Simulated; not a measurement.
# CsGeBr3 with random displacements of 0.13 Å: spectral function in the small cell's zone, part 2 of 3

Aim: the bands of CsGeBr3 with random displacements of 0.13 Å unfolded onto the small cell's zone, to see what atomic motion does to them. Spin–orbit coupling is left out of the bands unless a step names it.

DFT, LDA, plane-wave PAW, default files, scalar-relativistic.

So far: The starting structure; Unfolding onto the small cell.

## (2) Unfolding onto the small cell (continued)

Shapes are the site's partial DOS without matrix elements, which overweights lines from ligand s bands. Table of intensity by emission energy less the core level's binding energy, zero at the valence-band maximum; read off at these points; 7 of 10 lines; values in % of the unpolarised maximum:

| emission energy less the core level's binding energy (eV) | Br K-beta valence | Br K-beta valence, E along x | Br K-beta valence, E along y | Br K-beta valence, E along z | Br L3-N1 | Ge K-beta valence | Ge K-beta valence, E along x |
| --- | --- | --- | --- | --- | --- | --- | --- |
| -26.0 | 0.528 | 0.530 | 0.529 | 0.525 | 1.26 | 1.00 | 1.02 |
| -24.0 | 0.640 | 0.643 | 0.643 | 0.635 | 1.87 | 1.39 | 1.43 |
| -22.0 | 0.787 | 0.790 | 0.790 | 0.779 | 3.02 | 2.10 | 2.17 |
| -20.0 | 0.981 | 0.988 | 0.987 | 0.969 | 5.82 | 3.40 | 3.51 |
| -18.0 | 1.29 | 1.30 | 1.30 | 1.26 | 15.3 | 7.22 | 7.43 |
| -16.0 | 1.80 | 1.84 | 1.83 | 1.74 | 67.2 | 20.9 | 21.9 |
| -14.0 | 2.51 | 2.55 | 2.54 | 2.44 | 65.5 | 21.4 | 23.8 |
| -12.0 | 3.90 | 3.96 | 3.96 | 3.78 | 15.0 | 9.29 | 9.98 |
| -10.0 | 7.55 | 7.75 | 7.74 | 7.16 | 6.92 | 8.68 | 8.88 |
| -8.0 | 14.5 | 14.9 | 14.8 | 13.7 | 7.27 | 15.3 | 15.5 |
| -6.0 | 28.5 | 28.6 | 28.5 | 28.5 | 3.04 | 44.0 | 47.0 |
| -4.0 | 76.1 | 75.7 | 76.2 | 76.5 | 3.93 | 98.3 | 98.1 |
| -2.7 | 99.9 | 99.6 | 99.7 | 101 | 2.68 | 65.6 | 56.0 |
| -2.0 | 88.5 | 88.0 | 87.7 | 89.8 | 2.06 | 53.9 | 39.2 |
| 0.0 | 29.1 | 28.1 | 27.9 | 31.2 | 1.04 | 23.7 | 14.5 |

Shapes are the site's partial DOS without matrix elements, which overweights lines from ligand s bands. Emission peaks, by row:

| line | energy (eV) | height (%) |
| --- | --- | --- |
| Br K-beta valence | -2.733 | 100 |
| Br K-beta valence, E along x | -2.733 | 99.61 |
| Br K-beta valence, E along y | -2.733 | 99.8 |
| Br K-beta valence, E along z | -2.733 | 100.6 |
| Br L3-N1 | -14.98 | 100 |
| Ge K-beta valence | -14.98 | 27.18 |
| Ge K-beta valence | -4.233 | 100 |
| Ge K-beta valence, E along x | -14.93 | 29.76 |
| Ge K-beta valence, E along x | -4.383 | 102.3 |
| Ge K-beta valence, E along y | -14.88 | 29.5 |
| Ge K-beta valence, E along y | -4.333 | 103.4 |
| Ge K-beta valence, E along z | -15.18 | 22.66 |
| Ge K-beta valence, E along z | -3.883 | 97.83 |
| Ge K-beta valence, E along z | -1.783 | 82.97 |
| Ge L3-N1 | -15.38 | 13.26 |
| Ge L3-N1 | -8.283 | 100 |
| Ge L3-N1 | -1.283 | 44.76 |

The broadened DOS, unweighted empty DOS by E, zero at the valence-band maximum; read off at these points:

E (eV), broadened DOS, unweighted empty DOS (states/eV/cell) and a bar:
```
    -0.96        0.0 
    -0.76        0.0 
    -0.56        0.0 
    -0.36        0.0 
    -0.16        0.0 
     0.04        0.0 
     0.24        0.0 
     0.44        0.0 
     0.74        0.0 
     0.94        0.1 
     1.14        0.4 
     1.34        1.3 ##
     1.54        2.8 ###
     1.74        4.8 #####
     1.94        7.1 ########
     2.14        8.8 ##########
     2.24        9.0 ##########
     2.34        8.7 ##########
     2.54        7.2 ########
     2.74        5.8 #######
     2.94        5.8 #######
     3.14        7.1 ########
     3.34        8.4 ##########
     3.64        9.5 ###########
     3.84       12.0 ##############
     4.04       16.0 ##################
     4.24       20.0 #######################
     4.44       23.1 ##########################
     4.64       25.1 #############################
     4.84       26.4 ##############################
     5.04       25.9 #############################
```

Recipe: projected DOS times atomic cross section and asymmetry factor (unpolarised light, 60° from the beam), occupied states only, Fermi edge at 300 K, a Lorentzian width of 0.2 eV growing by 0.08 eV per eV of binding energy, and a resolution of 0.3 eV. Curves are cut 10 eV under the photon energy, above any shell that the free atom's threshold puts out of reach, or at the lower edge of the window: 11.2 eV at 21.2 eV, 26.9 eV at 40.8 eV, 26.9 eV at 150 eV, 26.9 eV at 1486.7 eV and 26.9 eV at 5950 eV. A star in tables and legends marks shells that hold the states left over by the projection (0.4 % of the filled ones), a stand-in for orbitals that the files don't project on. Matrix elements of the solid and inelastic losses aren't modelled, nor non-dipole terms, which matter above 3 keV.

Share of each shell in the spectrum's area (%), by photon energy:

| shell | 21.2 eV | 40.8 eV | 150 eV | 1486.7 eV | 5950 eV |
| --- | --- | --- | --- | --- | --- |
| Br 4s | 0.0 | 4.7 | 4.0 | 14.3 | 28.4 |
| Br 4p | 67.0 | 44.3 | 6.2 | 28.3 | 24.9 |
| Cs 5s | 0.0 | 1.1 | 1.2 | 4.9 | 11.8 |
| Cs 5p | 31.5 | 25.9 | 2.0 | 13.5 | 22.6 |
| Ge 4s | 0.0 | 2.0 | 0.8 | 2.8 | 5.3 |
| Ge 4p | 1.5 | 1.6 | 0.4 | 1.4 | 1.1 |
| Ge 3d | 0.0 | 20.3 | 85.3 | 34.7 | 5.9 |

## (3) The host crystal

System of this step: CsGeBr3. The structure is trigonal, space group R3m (No. 160). Conventional cell: a = 7.939 Å, b = 7.939 Å, c = 10.005 Å, α = 90.00°, β = 90.00°, γ = 120.00°. Nearest to Cs lie 12 Br at 3.97 to 4.09 Å. Nearest to Br lie 2 Ge at 2.55 to 3.14 Å and 4 Cs at 3.97 to 4.09 Å. Nearest to Ge lie 6 Br at 2.55 to 3.14 Å. Farther neighbours and most contacts between anions are not listed.

The perfect host is the reference for the supercell.

Contents of input.yaml:

```yaml
crystal:
  lattice:
    - [3.9692828316, 2.2916665113, 3.3349688208]
    - [-3.9692828316, 2.2916665113, 3.3349688208]
    - [0.0, -4.5833330226, 3.3349688208]
  atoms:
    - { symbol: Cs, position: [0.00130404, 0.00130404, 0.00130404] }
    - { symbol: Br, position: [0.50547246, 0.02866813, 0.50547246] }
    - { symbol: Br, position: [0.50547246, 0.50547246, 0.02866813] }
    - { symbol: Br, position: [0.02866813, 0.50547246, 0.50547246] }
    - { symbol: Ge, position: [0.47708291, 0.47708291, 0.47708291] }
kpoints:
  mp_grid: { grid: [6, 6, 6] }
  band_path:
    path:
      - [[0.0, 0.0, 0.0], [0.5, 0.5, 0.5], [0.518538, 0.481462, 0.5]]
      - [[0.5, -0.481462, 0.481462], [0.5, 0.0, 0.0], [0.0, 0.0, 0.0], [0.490731, -0.490731, 0.0]]
      - [[0.509269, 0.0, 0.490731], [0.5, 0.0, 0.5]]
    npoints: 11
scf:
  occupations: { method: fermi_dirac, width: 0.02 }
  n_extra_bands: 12
hamiltonian:
  xc: lda
  pseudopotentials: { kind: paw }
output:
  forces: true
  stress: true
  dos:
    projected: true
    de: 0.05
    e_range: [-30, 12]
    nscf_kmesh: { grid: [8, 8, 8] }
  fatbands: true
```

Command:

```sh
$ dft run input.yaml --threads 4 --pin off --max-ram 10240MiB --backend cpu --events-out ev --progress --plain --runs-dir out
```

Numbers of over 12 decimals in the logs are rounded to 6 here.

Log:

```text
[...]
Crystal: 5 atoms, lattice volume = 182.015 Å³
Basis set: ecut = 420 eV, 3569 PW (Γ)
Bands: 34, of which v1, the nominal top of the filled ones, is band 22 counted from 1 (21 counted from 0)
Symmetry: 6 space group operations
[...]
k-points: 32 of 216 (time reversal used)
[...]
SCF iter   1: F=—  HF=-17807.583185 eV  |F-HF|=—  |Δ(HF+E_count)|=         —  Δρ=3.64e-3  dr2=1.50e-2  ethr=1.77e-3  ⟨swp⟩=8.5  Hψ=5738  notcnv=0  defer=31
[...]
SCF iter   7: F=-17807.577645 eV  HF=-17807.577645 eV  |F-HF|=2.32e-9  |Δ(HF+E_count)|=   6.39e-8  Δρ=2.85e-6  dr2=2.51e-8  ethr=2.27e-10  ⟨swp⟩=10.9  Hψ=5214  notcnv=0
SCF 1 converged in 7 iterations: F = -17807.577645 eV  dr2 = 2.51e-8
[...]
NSCF: frozen V_eff on 69 k-points
[...]
SCF converged after 7 iterations
Free energy (F): -17807.577645 eV
[...]
Internal energy: -17807.577645 eV  (E = F + TS)
E sigma→0 (E₀):  -17807.577645 eV
Fermi energy:    4.213142 eV
[...]
--- Forces (eV/Å), atoms counted from 1 ---
  atom   1  Cs    -0.00000000     0.00000000    -0.00381517
  atom   2  Br    -0.00166050     0.00095869    -0.01534673
  atom   3  Br     0.00000000    -0.00191738    -0.01534673
  atom   4  Br     0.00166050     0.00095869    -0.01534673
  atom   5  Ge    -0.00000000     0.00000000     0.04992398
  max |Σ_I F_I| component: 6.86e-5 eV/Å
--- Stress (GPa, compression-positive) ---
       -1.906188      -0.000000       0.000000
       -0.000000      -1.906188       0.000000
        0.000000       0.000000      -1.798484
  P = ⅓ Tr σ = -1.8703 GPa (-18.703 kbar)
--- Band table (eV; the first three rows and the last of 32) ---
  k-point 0: bands = [... 18 lower, 1.3736, 1.5063, 1.5063, 1.5557, 6.3994, 7.3765, 7.3765, 7.7069, ... 8 higher]
  k-point 1: bands = [... 18 lower, 1.3423, 1.3746, 1.4692, 1.6043, 6.7193, 7.5753, 7.6134, 7.6961, ... 8 higher]
  k-point 2: bands = [... 18 lower, 1.2628, 1.2722, 1.3977, 1.7826, 6.5485, 7.4897, 8.0922, 8.1291, ... 8 higher]
  k-point 31: bands = [... 18 lower, 1.8710, 1.8710, 1.8879, 3.6492, 4.7770, 4.9864, 4.9864, 7.9698, ... 8 higher]
```

Run time: 14 s. Hardware: 4 threads of Intel Xeon at 2.60GHz (Ice Lake), shared host; peak memory 0.66 GiB.

This step gave:

| Item | Value |
| --- | --- |
| free energy | -17807.5776 eV |
| Fermi energy | 4.213 eV |
| symmetry operations | 6 |
| pressure | -1.870 GPa |
| gap on the k-mesh | 1.128 eV |
| share of occupied states in no projected shell | 0.0034 of the occupied states in the window |
| gap on the path | 1.128 eV |
| least direct gap on the path | 1.128 eV |
| valence top on path | 0 eV |

The electronic bands at the labelled points (eV, zero at the valence-band maximum; v1 is the highest filled band, c1 the lowest empty one):

| point | v4 | v3 | v2 | v1 | c1 | c2 | c3 | c4 |
| --- | --- | --- | --- | --- | --- | --- | --- | --- |
| Γ | -2.28 | -2.14 | -2.14 | -2.09 | 2.75 | 3.73 | 3.73 | 4.06 |
| 0.45 of the way | -2.08 | -2.08 | -2.07 | -1.97 | 3.35 | 3.47 | 3.47 | 4.06 |
| T | -1.78 | -1.78 | -1.76 | 0.00 | 1.13 | 1.34 | 1.34 | 4.32 |
| 0.46 of the way | -1.78 | -1.78 | -1.76 | 0.00 | 1.13 | 1.34 | 1.34 | 4.32 |
| H2 | -1.78 | -1.78 | -1.76 | -0.02 | 1.14 | 1.34 | 1.36 | 4.33 |
| jump to H0 | -1.78 | -1.78 | -1.76 | -0.02 | 1.14 | 1.34 | 1.36 | 4.33 |
| 0.55 of the way | -2.27 | -2.19 | -2.02 | -1.22 | 1.81 | 3.34 | 3.62 | 4.64 |
| L | -2.42 | -2.41 | -2.29 | -1.55 | 2.12 | 4.33 | 4.58 | 4.87 |
| 0.45 of the way | -2.36 | -2.35 | -2.23 | -1.97 | 3.38 | 3.56 | 4.24 | 4.31 |
| Γ | -2.28 | -2.14 | -2.14 | -2.09 | 2.75 | 3.73 | 3.73 | 4.06 |
| 0.55 of the way | -2.47 | -2.32 | -2.15 | -1.72 | 3.11 | 3.47 | 4.11 | 4.58 |
| S0 | -2.51 | -2.47 | -1.78 | -0.76 | 1.65 | 1.83 | 4.61 | 5.07 |
| jump to S2 | -2.51 | -2.47 | -1.78 | -0.76 | 1.65 | 1.83 | 4.61 | 5.07 |
| 0.46 of the way | -2.51 | -2.47 | -1.78 | -0.76 | 1.65 | 1.83 | 4.60 | 5.07 |
| F | -2.51 | -2.47 | -1.78 | -0.76 | 1.65 | 1.83 | 4.60 | 5.07 |

Of the projections kept (Cs s, Cs p, Br s, Br p, Ge s, Ge p, not projected), the largest for each band there; the rest of the weight can lie on other orbitals:

| point | v4 | v3 | v2 | v1 | c1 | c2 | c3 | c4 |
| --- | --- | --- | --- | --- | --- | --- | --- | --- |
| Γ | Br p 1.00 | Br p 0.98 | Br p 0.98 | Br p 0.95 | Cs s 0.76 | not projected 1.00 | not projected 1.00 | not projected 0.60 |
| T | Br p 0.99 | Br p 0.99 | Br p 1.00 | Br p 0.57 | Ge p 0.72 | Ge p 0.77 | Ge p 0.77 | Cs s 0.80 |
| H2 | Br p 0.99 | Br p 0.99 | Br p 1.00 | Br p 0.57 | Ge p 0.72 | Ge p 0.77 | Ge p 0.77 | Cs s 0.79 |
| H0 | Br p 0.99 | Br p 0.99 | Br p 1.00 | Br p 0.57 | Ge p 0.72 | Ge p 0.77 | Ge p 0.77 | Cs s 0.79 |
| L | Br p 0.98 | Br p 0.98 | Br p 0.99 | Br p 0.70 | Ge p 0.73 | Cs s 0.65 | Ge p 0.47 | not projected 0.69 |
| Γ | Br p 1.00 | Br p 0.98 | Br p 0.98 | Br p 0.95 | Cs s 0.76 | not projected 1.00 | not projected 1.00 | not projected 0.60 |

Maxima picked by a test of local sharpness, so broad peaks and shoulders can be missing; peaks within 0.45 eV of a curve's cut are left out. Valence peaks, by row:

| photon energy (eV) | binding energy (eV) | height (% of the maximum within 13 eV) | main shell | its share (%) |
| --- | --- | --- | --- | --- |
| 21.2 | 8.136 | 100 | Cs 5p | 94.02 |
| 21.2 | 4.336 | 27.46 | Br 4p | 91.36 |
| 21.2 | 2.336 | 97.5 | Br 4p | 99.5 |
| 40.8 | 24.94 | 48.98 | Ge 3d | 99.81 |
| 40.8 | 14.84 | 12.58 | Br 4s | 87.75 |
| 40.8 | 8.136 | 100 | Cs 5p | 91.64 |
| 40.8 | 4.336 | 22.24 | Br 4p | 87.76 |
| 40.8 | 2.336 | 76.32 | Br 4p | 98.91 |
| 1487 | 24.94 | 147.6 | Ge 3d | 99.73 |
| 1487 | 21.39 | 23.5 | Cs 5s | 88.87 |
| 1487 | 14.79 | 62.52 | Br 4s | 95.72 |
| 1487 | 8.136 | 100 | Cs 5p | 84.21 |
| 1487 | 4.336 | 26.68 | Br 4p | 83.07 |
| 1487 | 2.286 | 87.36 | Br 4p | 98.04 |
| 2984 | 24.94 | 48.26 | Ge 3d | 99.11 |
| 2984 | 21.39 | 24.56 | Cs 5s | 95.91 |
| 2984 | 14.79 | 65.09 | Br 4s | 96.79 |
| 2984 | 8.136 | 100 | Cs 5p | 85.27 |
| 2984 | 2.286 | 66.05 | Br 4p | 97.68 |
| 5415 | 24.94 | 18.46 | Ge 3d | 97.28 |
| 5415 | 21.39 | 29.34 | Cs 5s | 98.19 |
| 5415 | 14.79 | 71.52 | Br 4s | 97.42 |
| 5415 | 8.136 | 100 | Cs 5p | 85.4 |
| 5415 | 2.286 | 50.01 | Br 4p | 97.01 |

Recipe: projected DOS times atomic cross section and asymmetry factor (linear light, 54.7° from the polarisation), occupied states only, Fermi edge at 300 K, a Lorentzian width of 0.05 eV growing by 0.03 eV per eV of binding energy, and a resolution of 0.6 eV. Curves are cut 10 eV under the photon energy, above any shell that the free atom's threshold puts out of reach, or at the lower edge of the window: 11.2 eV at 21.2 eV, 26.4 eV at 40.8 eV, 26.4 eV at 1486.7 eV, 26.4 eV at 2984.3 eV and 26.4 eV at 5414.7 eV. Matrix elements of the solid and inelastic losses aren't modelled, nor non-dipole terms, which matter above 3 keV.

Share of each shell in the spectrum's area (%), by photon energy:

| shell | 21.2 eV | 40.8 eV | 1486.7 eV | 2984.3 eV | 5414.7 eV |
| --- | --- | --- | --- | --- | --- |
| Cs 5s | 0.0 | 1.1 | 4.8 | 7.8 | 11.1 |
| Cs 5p | 31.4 | 25.5 | 13.1 | 19.0 | 22.2 |
| Br 4s | 0.0 | 4.6 | 13.8 | 20.9 | 26.9 |
| Br 4p | 67.1 | 43.4 | 27.5 | 29.8 | 26.1 |
| Ge 4s | 0.0 | 1.9 | 2.7 | 4.0 | 5.1 |
| Ge 4p | 1.5 | 1.6 | 1.3 | 1.3 | 1.1 |
| Ge 3d | 0.0 | 21.8 | 36.7 | 17.1 | 7.5 |

Cross sections used, in Mb an electron:

| shell | 21.2 eV | 40.8 eV | 1486.7 eV | 2984.3 eV | 5414.7 eV |
| --- | --- | --- | --- | --- | --- |
| Cs 5s | - | 0.043 | 0.0013 | 3.5e-4 | 1.1e-4 |
| Cs 5p | 4.1 | 0.33 | 0.0011 | 2.9e-4 | 7.5e-5 |
| Br 4s | - | 0.062 | 0.0013 | 3.3e-4 | 9.5e-5 |
| Br 4p | 3.2 | 0.20 | 8.7e-4 | 1.6e-4 | 3.2e-5 |
| Ge 4s | 0.0022 | 0.078 | 7.4e-4 | 1.9e-4 | 5.4e-5 |
| Ge 4p | 0.73 | 0.064 | 3.6e-4 | 6.3e-5 | 1.2e-5 |
| Ge 3d | - | 0.17 | 0.0019 | 1.6e-4 | 1.5e-5 |

At this level the gap is 1.13 eV on the path.

(Part 2 of 3 ends here.)

[Logs are printed without paths, hosts, clocks, repeated set-up lines and the standing remarks that a program may print on its own settings, such as how far it seeks lower states.]

[Hosts, paths, dates, database ids (printed as entryN), source tags and the programs' standing remarks are cut or masked in the printed files.]

[Maps of the electrostatic potential energy from the program leave out the sawtooth potential of an applied field or a dipole correction, so their vacuum need not be flat; work functions include it.]
